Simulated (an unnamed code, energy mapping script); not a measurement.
# EuCd2As2: J from the energies of magnetic orders, part 2 of 3

Aim: the exchange couplings of EuCd2As2 from the energies of a few collinear orders, and the ordering temperature that they give.

PBEsol with U = 1.5 eV on Eu f, ortho-atomic projectors; plane waves, U on orthogonalised atomic orbitals unless named otherwise, collinear spin, no spin–orbit coupling.

So far. Step 4 (Parallel start in cell A (10 atoms)): The run ends ferromagnetic.

## Step 5: Order 2: compensated +−, cell A of 10 atoms

This order reverses 4 of the 6 neighbours at 4.47 Å and 0 of the 2 neighbours at 7.28 Å, counted for an average magnetic atom.

The input, input.yaml:

```yaml
crystal:
  lattice:
    - [-4.470369844, 0.0, 0.0]
    - [0.0, 0.0, -7.27756699]
    - [0.0, -7.742907698, 0.0]
  atoms:
    - { symbol: Eu, position: [0.5, 0.0, 0.5], spin: 7.0 }
    - { symbol: Eu, position: [0.0, 0.0, 0.0], spin: -7.0 }
    - { symbol: Cd, position: [0.0, 0.6347575, 0.333333334] }
    - { symbol: Cd, position: [0.499999999, 0.6347575, 0.833333334] }
    - { symbol: Cd, position: [0.500000001, 0.3652425, 0.166666666] }
    - { symbol: Cd, position: [0.0, 0.3652425, 0.666666666] }
    - { symbol: As, position: [0.0, 0.24426205, 0.333333334] }
    - { symbol: As, position: [0.499999999, 0.24426205, 0.833333334] }
    - { symbol: As, position: [0.500000001, 0.75573795, 0.166666666] }
    - { symbol: As, position: [0.0, 0.75573795, 0.666666666] }
magnetization:
  spin_polarized: true
kpoints:
  mp_grid: { grid: [6, 4, 4] }
hamiltonian:
  xc: pbesol
  hubbard:
    sites:
      - { species: Eu, l: f, u_eff: 1.5 }
      - { site: 0, l: f, u_eff: 1.5, starting_ns: [{ spin: up, occupation_matrix: eu1_major }, { spin: down, occupation_matrix: eu1_minor }] }
      - { site: 1, l: f, u_eff: 1.5, starting_ns: [{ spin: up, occupation_matrix: eu1_minor }, { spin: down, occupation_matrix: eu1_major }] }
    projectors: ortho-atomic
    occupation_matrices:
      eu1_major:
        matrix:
          - [0.987, 0.0, 0.0, 0.0, 0.0, 0.0, 0.005]
          - [0.0, 0.984, 0.0, 0.0, -0.006, 0.0, 0.0]
          - [0.0, 0.0, 0.984, -0.006, 0.0, 0.0, 0.0]
          - [0.0, 0.0, -0.006, 0.979, 0.0, 0.0, 0.0]
          - [0.0, -0.006, 0.0, 0.0, 0.979, 0.0, 0.0]
          - [0.0, 0.0, 0.0, 0.0, 0.0, 0.989, 0.0]
          - [0.005, 0.0, 0.0, 0.0, 0.0, 0.0, 0.976]
      eu1_minor:
        matrix:
          - [0.002, 0.0, 0.0, 0.0, 0.0, 0.0, -0.001]
          - [0.0, 0.002, 0.0, 0.0, 0.0, 0.0, 0.0]
          - [0.0, 0.0, 0.002, 0.0, 0.0, 0.0, 0.0]
          - [0.0, 0.0, 0.0, 0.004, 0.0, 0.0, 0.0]
          - [0.0, 0.0, 0.0, 0.0, 0.004, 0.0, 0.0]
          - [0.0, 0.0, 0.0, 0.0, 0.0, 0.002, 0.0]
          - [-0.001, 0.0, 0.0, 0.0, 0.0, 0.0, 0.003]
scf:
  occupations: { method: fermi_dirac, width: 0.1 }
output:
  eigenvalues: true
  write_density: true
  write_potential: true
  elf: true
  volumetric_format: npy
```

The run is started by

```
> dft run input.yaml --threads 4 --pin off --max-ram 8192MiB --backend cpu --events-out ev --progress --plain --runs-dir out
```

Numbers of over 12 decimals in the logs are rounded to 6 here.

Log:

```text
[...]
Crystal: 10 atoms, lattice volume = 251.903 Å³
Basis set: ecut = 420 eV, 4943 PW (Γ)
Bands: 113, of which v1, the nominal top of the filled ones, is band 87 counted from 1 (86 counted from 0)
Symmetry: 4 space group operations
[...]
k-points: 40 of 96
[...]
Starting moments: Σ|m| = 14 μB on 2 of 10 sites
Starting magnetic order: antiferromagnet; a translation exchanges its spin sublattices: spin-degenerate at every k-point
[...]
SCF iter   1: F=—  HF=-69322.889257 eV  |F-HF|=—  |Δ(HF+E_count)|=         —  Δρ=1.63e-1 (↑1.63e-1 ↓1.63e-1)  dr2=1.93e1  dr2_m=5.91e1  M=0.000 μB ∫|m|=14.864 μB  β_m=1.00  ethr=3.10e-3  ⟨swp⟩=5.8  Hψ=14734  notcnv=0  defer=18
[...]
SCF iter  18: F=-69323.225188 eV  HF=-69323.225188 eV  |F-HF|=1.18e-8  |Δ(HF+E_count)|=   2.41e-8  Δρ=2.55e-6 (↑2.55e-6 ↓2.55e-6)  dr2=3.11e-8  dr2_m=8.40e-9  M=0.000 μB ∫|m|=14.126 μB  ethr=5.75e-11  ⟨swp⟩=11.4  Hψ=21642  notcnv=0
SCF 1 converged in 18 iterations: F = -69323.225188 eV  dr2 = 3.11e-8
[...]
SCF converged after 18 iterations
Magnetization: 0.0000 μB (87.0000 up, 87.0000 down)
Absolute magnetization: 14.1297 μB (∫|ρ↑−ρ↓|, with the PAW one-centre terms)
[...]
Per-site moments (μB) at R_I (Å): [(6.828509, 1.292737), (-6.828509, 1.292737), (0.00216929, 1.124892), (-0.00216929, 1.124892), (-0.00216929, 1.124892), (0.00216929, 1.124892), (-0.00354109, 1.124892), (0.00354109, 1.124892), (0.00354109, 1.124892), (-0.00354109, 1.124892)]
Free energy (F): -69323.225188 eV
[...]
Internal energy: -69323.169344 eV  (E = F + TS)
E sigma→0 (E₀):  -69323.197266 eV
Entropy (-TS):   -0.055844 eV (-5.584 meV/atom)
Fermi energy:    11.553629 eV
[...]
--- Specified on-site occupations, and those of the state reported ---
  electrons in the specified blocks: 13.7940 specified, 13.8072 found
[...]
--- Band table (eV; the first three rows and the last of 80) ---
  k-point 0 ↑: bands = [... 83 lower, 11.0141, 11.1085, 11.3876, 11.4079, 11.4176, 11.6528, 11.8309, 13.1580, ... 22 higher]
  k-point 1 ↑: bands = [... 83 lower, 11.0159, 11.0342, 11.2457, 11.2534, 11.9047, 12.0076, 12.2528, 13.1847, ... 22 higher]
  k-point 2 ↑: bands = [... 83 lower, 11.0033, 11.0127, 11.1210, 11.1466, 12.1607, 12.4554, 12.6279, 12.7601, ... 22 higher]
  k-point 39 ↓: bands = [... 83 lower, 11.0611, 11.0741, 11.0932, 11.0996, 12.1033, 12.1072, 12.6022, 12.7752, ... 22 higher]
Occupation matrices written to <dir>
```

It took 32 s on 4 threads of Arm Neoverse V2, shared host; peak memory 2 GiB.

Spin moment in the sphere by atom:

| atom | spin moment in the sphere (μB) |
| --- | --- |
| Eu1 | 6.83 |
| Eu2 | -6.83 |
| Cd3 | 0.00 |
| Cd4 | 0.00 |
| Cd5 | 0.00 |
| Cd6 | 0.00 |
| As7 | 0.00 |
| As8 | 0.00 |
| As9 | 0.00 |
| As10 | 0.00 |

The run ends antiferromagnetic, 9.64 meV a magnetic atom above the parallel order of its cell (energies taken at zero occupation width, not the printed F).

Spin density in the bc plane at fractional x = 0.000, with atoms of Eu and Cd and As within 0.2 Å of it.

Ten even steps from '_' (-14 e/Å³) to '@' (0 e/Å³), each cell a mean:
```
--##@@@@@@@@@@@@@@@@@@@@@@@@@@@@@@@@@@++
%%@@@@@@@@@@@@@@@@@@@@@@@@@@@@@@@@@@@@@@
@@@@@@@@@@@@@@@@@@@@@@@@@@@@@@@@@@@@@@@@
@@@@@@@@@@@@@@@@@@@@@@@@@@@@@@@@@@@@@@@@
@@@@@@@@@@@@@@@@@@@@@@@@@@@@@@@@@@@@@@@@
@@@@@@@@@@@@@@@@@@@@@@@@@@@@@@@@@@@@@@@@
@@@@@@@@@@@@@@@@@@@@@@@@@@@@@@@@@@@@@@@@
@@@@@@@@@@@@@@@@@@@@@@@@@@@@@@@@@@@@@@@@
@@@@@@@@@@@@@@@@@@@@@@@@@@@@@@@@@@@@@@@@
@@@@@@@@@@@@@@@@@@@@@@@@@@@@@@@@@@@@@@@@
@@@@@@@@@@@@@@@@@@@@@@@@@@@@@@@@@@@@@@@@
@@@@@@@@@@@@@@@@@@@@@@@@@@@@@@@@@@@@@@@@
@@@@@@@@@@@@@@@@@@@@@@@@@@@@@@@@@@@@@@@@
@@@@@@@@@@@@@@@@@@@@@@@@@@@@@@@@@@@@@@@@
@@@@@@@@@@@@@@@@@@@@@@@@@@@@@@@@@@@@@@@@
@@@@@@@@@@@@@@@@@@@@@@@@@@@@@@@@@@@@@@@@
@@@@@@@@@@@@@@@@@@@@@@@@@@@@@@@@@@@@@@@@
@@@@@@@@@@@@@@@@@@@@@@@@@@@@@@@@@@@@@@@@
@@@@@@@@@@@@@@@@@@@@@@@@@@@@@@@@@@@@@@@@
**%%@@@@@@@@@@@@@@@@@@@@@@@@@@@@@@@@@@##
__**@@@@@@@@@@@@@@@@@@@@@@@@@@@@@@@@%%--
```
Columns run along b (7.3 Å), rows up along c (7.7 Å). Atoms in or near the plane, at fractional coordinates: Eu at (0.00, 0.00), Cd at (0.63, 0.33), Cd at (0.37, 0.67), As at (0.24, 0.33), As at (0.76, 0.67).

ELF in the bc plane at fractional x = 0.000, with atoms of Eu and Cd and As within 0.2 Å of it. It is the smooth field of the valence electrons, not physical close to the nuclei.

Ten even steps from '_' (0.01) to '@' (0.88), each cell a mean:
```
--%%##--________________________..++%%**
%%%%++..__________________......__--##%%
++==..____..........__..::--====::..--++
..______....::::::....::==++**##**==::..
______..::::--==--::..--******######**::
::__....::--++##++--::--****====**##%%++
::......::==##@@%%==::==**++::::--##%%##
::__....::==**%%##==::==****--::==##%%**
......::::::==++==::..--**##****##%%##++
....--====::::::::....::==**########**--
..--**####**++--::::....::::--++**++--..
::++##########**++::..::----::::::::....
==##%%##====++##++::::==****==::::......
==%%%%**::::--****::--**@@@@++--::..__..
==##%%**--::==****::::++%%%%++--::..__..
::**####********++::::--++++--::....____
__::++######****==::..::::::::::..______
--::..--++**++--::..............____..--
%%##--....::::..________......____..++##
##%%##::__________________________==%%%%
__##%%--________________________..**%%--
```
Columns run along b (7.3 Å), rows up along c (7.7 Å). Atoms in or near the plane, at fractional coordinates: Eu at (0.00, 0.00), Cd at (0.63, 0.33), Cd at (0.37, 0.67), As at (0.24, 0.33), As at (0.76, 0.67).

## Step 6: Order 3: parallel, cell B of 10 atoms

A new cell needs its own zero of energy.

This run holds the same structure in another cell (b 7.278 → 7.743 Å, c 7.743 → 8.541 Å, α 90.0 → 117.0°, β 90.0 → 105.2°).

The input, input.yaml:

```yaml
crystal:
  lattice:
    - [-4.470369844, 0.0, 0.0]
    - [0.0, 7.742907698, 0.0]
    - [2.235184922, -3.871453849, -7.27756699]
  atoms:
    - { symbol: Eu, position: [0.0, 0.0, 0.0], spin: 7.0 }
    - { symbol: Eu, position: [0.5, 0.5, 0.0], spin: 7.0 }
    - { symbol: Cd, position: [0.31737875, 0.984045416, 0.6347575] }
    - { symbol: Cd, position: [0.81737875, 0.484045417, 0.6347575] }
    - { symbol: Cd, position: [0.68262125, 0.015954584, 0.3652425] }
    - { symbol: Cd, position: [0.18262125, 0.515954583, 0.3652425] }
    - { symbol: As, position: [0.122131024, 0.788797692, 0.24426205] }
    - { symbol: As, position: [0.622131025, 0.288797692, 0.24426205] }
    - { symbol: As, position: [0.877868975, 0.211202308, 0.75573795] }
    - { symbol: As, position: [0.377868975, 0.711202308, 0.75573795] }
magnetization:
  spin_polarized: true
kpoints:
  mp_grid: { grid: [6, 4, 6] }
hamiltonian:
  xc: pbesol
  hubbard:
    sites:
      - { species: Eu, l: f, u_eff: 1.5 }
      - { site: 0, l: f, u_eff: 1.5, starting_ns: [{ spin: up, occupation_matrix: eu1_major }, { spin: down, occupation_matrix: eu1_minor }] }
      - { site: 1, l: f, u_eff: 1.5, starting_ns: [{ spin: up, occupation_matrix: eu1_major }, { spin: down, occupation_matrix: eu1_minor }] }
    projectors: ortho-atomic
    occupation_matrices:
      eu1_major:
        matrix:
          - [0.987, 0.0, 0.0, 0.0, 0.0, 0.0, 0.005]
          - [0.0, 0.984, 0.0, 0.0, -0.006, 0.0, 0.0]
          - [0.0, 0.0, 0.984, -0.006, 0.0, 0.0, 0.0]
          - [0.0, 0.0, -0.006, 0.979, 0.0, 0.0, 0.0]
          - [0.0, -0.006, 0.0, 0.0, 0.979, 0.0, 0.0]
          - [0.0, 0.0, 0.0, 0.0, 0.0, 0.989, 0.0]
          - [0.005, 0.0, 0.0, 0.0, 0.0, 0.0, 0.976]
      eu1_minor:
        matrix:
          - [0.002, 0.0, 0.0, 0.0, 0.0, 0.0, -0.001]
          - [0.0, 0.002, 0.0, 0.0, 0.0, 0.0, 0.0]
          - [0.0, 0.0, 0.002, 0.0, 0.0, 0.0, 0.0]
          - [0.0, 0.0, 0.0, 0.004, 0.0, 0.0, 0.0]
          - [0.0, 0.0, 0.0, 0.0, 0.004, 0.0, 0.0]
          - [0.0, 0.0, 0.0, 0.0, 0.0, 0.002, 0.0]
          - [-0.001, 0.0, 0.0, 0.0, 0.0, 0.0, 0.003]
scf:
  occupations: { method: fermi_dirac, width: 0.1 }
output:
  eigenvalues: true
```

Log:

```text
[...]
Crystal: 10 atoms, lattice volume = 251.903 Å³
Basis set: ecut = 420 eV, 4947 PW (Γ)
Bands: 113, of which v1, the nominal top of the filled ones, is band 87 counted from 1 (86 counted from 0)
Symmetry: 8 space group operations
[...]
k-points: 47 of 144
[...]
Starting moments: Σ|m| = 14 μB on 2 of 10 sites
[...]
k-point 1 ↑: bands = [... 83 lower, 10.9368, 10.9370, 10.9476, 10.9540, 10.9666, 10.9761, 10.9906, 11.0629, ... 22 higher]
  k-point 2 ↑: bands = [... 83 lower, 10.9376, 10.9377, 10.9468, 10.9514, 10.9534, 10.9819, 10.9907, 11.0119, ... 22 higher]
  k-point 46 ↓: bands = [... 83 lower, 13.1448, 13.2925, 13.9646, 14.0415, 14.4927, 15.2708, 15.6229, 16.0087, ... 22 higher]
Occupation matrices written to <dir>
[key lines of the parts left out:]
SCF converged after 16 iterations
Magnetization: 13.9169 μB (93.9584 up, 80.0416 down)
Free energy (F): -69323.241328 eV
Fermi energy:    11.565107 eV
```

The job ended after 54 s (4 threads; peak memory 2.4 GiB).

The run ends ferromagnetic. For each magnetic atom its energy differs from the parallel run of the first cell by 0.15 meV, an error that one common reference would have brought in.

## Step 7: Run 4 (compensated +−; cell B, 10 atoms)

This order reverses 4 of the 6 neighbours at 4.47 Å and 2 of the 2 neighbours at 7.28 Å, counted for an average magnetic atom.

input.yaml, as its differences from that of step 6:

```diff
@@ -7,3 +7,3 @@
     - { symbol: Eu, position: [0.0, 0.0, 0.0], spin: 7.0 }
-    - { symbol: Eu, position: [0.5, 0.5, 0.0], spin: 7.0 }
+    - { symbol: Eu, position: [0.5, 0.5, 0.0], spin: -7.0 }
     - { symbol: Cd, position: [0.31737875, 0.984045416, 0.6347575] }
@@ -26,3 +26,3 @@
       - { site: 0, l: f, u_eff: 1.5, starting_ns: [{ spin: up, occupation_matrix: eu1_major }, { spin: down, occupation_matrix: eu1_minor }] }
-      - { site: 1, l: f, u_eff: 1.5, starting_ns: [{ spin: up, occupation_matrix: eu1_major }, { spin: down, occupation_matrix: eu1_minor }] }
+      - { site: 1, l: f, u_eff: 1.5, starting_ns: [{ spin: up, occupation_matrix: eu1_minor }, { spin: down, occupation_matrix: eu1_major }] }
     projectors: ortho-atomic
```

Log:

```text
[...]
Crystal: 10 atoms, lattice volume = 251.903 Å³
Basis set: ecut = 420 eV, 4947 PW (Γ)
Bands: 113, of which v1, the nominal top of the filled ones, is band 87 counted from 1 (86 counted from 0)
Symmetry: 4 space group operations
[...]
k-points: 47 of 144
[...]
Starting moments: Σ|m| = 14 μB on 2 of 10 sites
[...]
k-point 1 ↑: bands = [... 83 lower, 11.0055, 11.0371, 11.3265, 11.3547, 11.4408, 12.0571, 12.0887, 12.7157, ... 22 higher]
  k-point 2 ↑: bands = [... 83 lower, 10.9912, 11.0214, 11.2148, 11.2331, 11.3695, 11.9232, 12.4601, 13.0760, ... 22 higher]
  k-point 46 ↓: bands = [... 83 lower, 10.9990, 11.0229, 11.0353, 11.0601, 11.9149, 12.0988, 12.7110, 13.0824, ... 22 higher]
Occupation matrices written to <dir>
[key lines of the parts left out:]
SCF converged after 18 iterations
Magnetization: 0.0000 μB (87.0000 up, 87.0000 down)
Free energy (F): -69323.225142 eV
Fermi energy:    11.558385 eV
```

It took 59 s on 4 threads; peak memory 2.4 GiB; 3.9 min of CPU time.

The run ends antiferromagnetic, 9.25 meV a magnetic atom above the parallel order of its cell (energies taken at zero occupation width, not the printed F).

## Step 8: Parallel start in cell C (10 atoms)

A new cell needs its own zero of energy.

This run holds the same structure in another cell (b 7.743 → 4.470 Å, c 8.541 → 14.555 Å, α 117.0 → 90.0°, β 105.2 → 90.0°, γ 90.0 → 120.0°).

The input, input.yaml:

```yaml
crystal:
  lattice:
    - [4.470369844, 0.0, 0.0]
    - [-2.235184922, 3.871453849, 0.0]
    - [0.0, 0.0, 14.55513398]
  atoms:
    - { symbol: Eu, position: [0.0, 0.0, 0.0], spin: 7.0 }
    - { symbol: Eu, position: [0.0, 0.0, 0.5], spin: 7.0 }
    - { symbol: Cd, position: [0.666666667, 0.333333333, 0.18262125] }
    - { symbol: Cd, position: [0.666666667, 0.333333333, 0.68262125] }
    - { symbol: Cd, position: [0.333333333, 0.666666667, 0.31737875] }
    - { symbol: Cd, position: [0.333333333, 0.666666667, 0.81737875] }
    - { symbol: As, position: [0.666666667, 0.333333333, 0.377868975] }
    - { symbol: As, position: [0.666666667, 0.333333333, 0.877868975] }
    - { symbol: As, position: [0.333333333, 0.666666667, 0.122131025] }
    - { symbol: As, position: [0.333333333, 0.666666667, 0.622131025] }
magnetization:
  spin_polarized: true
kpoints:
  mp_grid: { grid: [7, 7, 2] }
hamiltonian:
  xc: pbesol
  hubbard:
    sites:
      - { species: Eu, l: f, u_eff: 1.5 }
      - { site: 0, l: f, u_eff: 1.5, starting_ns: [{ spin: up, occupation_matrix: eu1_major }, { spin: down, occupation_matrix: eu1_minor }] }
      - { site: 1, l: f, u_eff: 1.5, starting_ns: [{ spin: up, occupation_matrix: eu1_major }, { spin: down, occupation_matrix: eu1_minor }] }
    projectors: ortho-atomic
    occupation_matrices:
      eu1_major:
        matrix:
          - [0.987, 0.0, 0.0, 0.0, 0.0, 0.0, 0.005]
          - [0.0, 0.984, 0.0, 0.0, -0.006, 0.0, 0.0]
          - [0.0, 0.0, 0.984, -0.006, 0.0, 0.0, 0.0]
          - [0.0, 0.0, -0.006, 0.979, 0.0, 0.0, 0.0]
          - [0.0, -0.006, 0.0, 0.0, 0.979, 0.0, 0.0]
          - [0.0, 0.0, 0.0, 0.0, 0.0, 0.989, 0.0]
          - [0.005, 0.0, 0.0, 0.0, 0.0, 0.0, 0.976]
      eu1_minor:
        matrix:
          - [0.002, 0.0, 0.0, 0.0, 0.0, 0.0, -0.001]
          - [0.0, 0.002, 0.0, 0.0, 0.0, 0.0, 0.0]
          - [0.0, 0.0, 0.002, 0.0, 0.0, 0.0, 0.0]
          - [0.0, 0.0, 0.0, 0.004, 0.0, 0.0, 0.0]
          - [0.0, 0.0, 0.0, 0.0, 0.004, 0.0, 0.0]
          - [0.0, 0.0, 0.0, 0.0, 0.0, 0.002, 0.0]
          - [-0.001, 0.0, 0.0, 0.0, 0.0, 0.0, 0.003]
scf:
  occupations: { method: fermi_dirac, width: 0.1 }
output:
  eigenvalues: true
```

Log:

```text
[...]
Crystal: 10 atoms, lattice volume = 251.903 Å³
Basis set: ecut = 420 eV, 4975 PW (Γ)
Bands: 113, of which v1, the nominal top of the filled ones, is band 87 counted from 1 (86 counted from 0)
Symmetry: 24 space group operations
[...]
k-points: 16 of 98
[...]
Starting moments: Σ|m| = 14 μB on 2 of 10 sites
[...]
k-point 1 ↑: bands = [... 83 lower, 10.9356, 10.9356, 10.9356, 10.9721, 10.9721, 10.9881, 10.9881, 11.4316, ... 22 higher]
  k-point 2 ↑: bands = [... 83 lower, 10.9366, 10.9383, 10.9388, 10.9886, 10.9893, 11.0127, 11.0232, 11.0378, ... 22 higher]
  k-point 15 ↓: bands = [... 83 lower, 13.4729, 14.2793, 14.2793, 14.6542, 14.6542, 15.0963, 15.0963, 15.3952, ... 22 higher]
Occupation matrices written to <dir>
[key lines of the parts left out:]
SCF converged after 18 iterations
Magnetization: 13.9171 μB (93.9585 up, 80.0415 down)
Free energy (F): -69323.238715 eV
Fermi energy:    11.560077 eV
```

Elapsed: 21 s, on 4 threads; peak memory 1.4 GiB.

The run ends ferromagnetic. For each magnetic atom its energy differs from the parallel run of the first cell by 1.83 meV, an error that one common reference would have brought in.

## Step 9: Compensated +− start in cell C (10 atoms)

This order reverses 0 of the 6 neighbours at 4.47 Å and 2 of the 2 neighbours at 7.28 Å, counted for an average magnetic atom.

input.yaml, as its differences from that of step 8:

```diff
@@ -7,3 +7,3 @@
     - { symbol: Eu, position: [0.0, 0.0, 0.0], spin: 7.0 }
-    - { symbol: Eu, position: [0.0, 0.0, 0.5], spin: 7.0 }
+    - { symbol: Eu, position: [0.0, 0.0, 0.5], spin: -7.0 }
     - { symbol: Cd, position: [0.666666667, 0.333333333, 0.18262125] }
@@ -26,3 +26,3 @@
       - { site: 0, l: f, u_eff: 1.5, starting_ns: [{ spin: up, occupation_matrix: eu1_major }, { spin: down, occupation_matrix: eu1_minor }] }
-      - { site: 1, l: f, u_eff: 1.5, starting_ns: [{ spin: up, occupation_matrix: eu1_major }, { spin: down, occupation_matrix: eu1_minor }] }
+      - { site: 1, l: f, u_eff: 1.5, starting_ns: [{ spin: up, occupation_matrix: eu1_minor }, { spin: down, occupation_matrix: eu1_major }] }
     projectors: ortho-atomic
```

Log:

```text
[...]
Crystal: 10 atoms, lattice volume = 251.903 Å³
Basis set: ecut = 420 eV, 4975 PW (Γ)
Bands: 113, of which v1, the nominal top of the filled ones, is band 87 counted from 1 (86 counted from 0)
Symmetry: 12 space group operations
[...]
k-points: 16 of 98
[...]
Starting moments: Σ|m| = 14 μB on 2 of 10 sites
[...]
k-point 1 ↑: bands = [... 83 lower, 10.9969, 10.9973, 11.2817, 11.4422, 11.4422, 11.5091, 12.3076, 12.3104, ... 22 higher]
  k-point 2 ↑: bands = [... 83 lower, 10.9993, 11.0384, 11.1951, 11.2519, 12.0311, 12.2533, 12.3769, 12.9514, ... 22 higher]
  k-point 15 ↓: bands = [... 83 lower, 10.9502, 10.9704, 10.9820, 11.0034, 13.0787, 13.0935, 13.2959, 13.3984, ... 22 higher]
Occupation matrices written to <dir>
[key lines of the parts left out:]
SCF converged after 17 iterations
Magnetization: 0.0000 μB (87.0000 up, 87.0000 down)
Free energy (F): -69323.234143 eV
Fermi energy:    11.559518 eV
```

The job ended after 13 s (4 threads; peak memory 1.4 GiB; 51 s of CPU time).

The run ends antiferromagnetic, 2.78 meV a magnetic atom above the parallel order of its cell (energies taken at zero occupation width, not the printed F).

(Continued in part 3 of 3.)

[Logs and program files are shortened in this print: banners, set-up blocks, solver, clock and traceback lines can be left out without a mark of their own.]

[Logs are printed without paths, hosts, clocks, repeated set-up lines and the standing remarks that a program may print on its own settings, such as how far it seeks lower states.]

[Hosts, paths, dates, database ids (printed as entryN), source tags and the programs' standing remarks are cut or masked in the printed files.]

[Where a cell is said to come from a database of computed structures, the database is the Materials Project.]
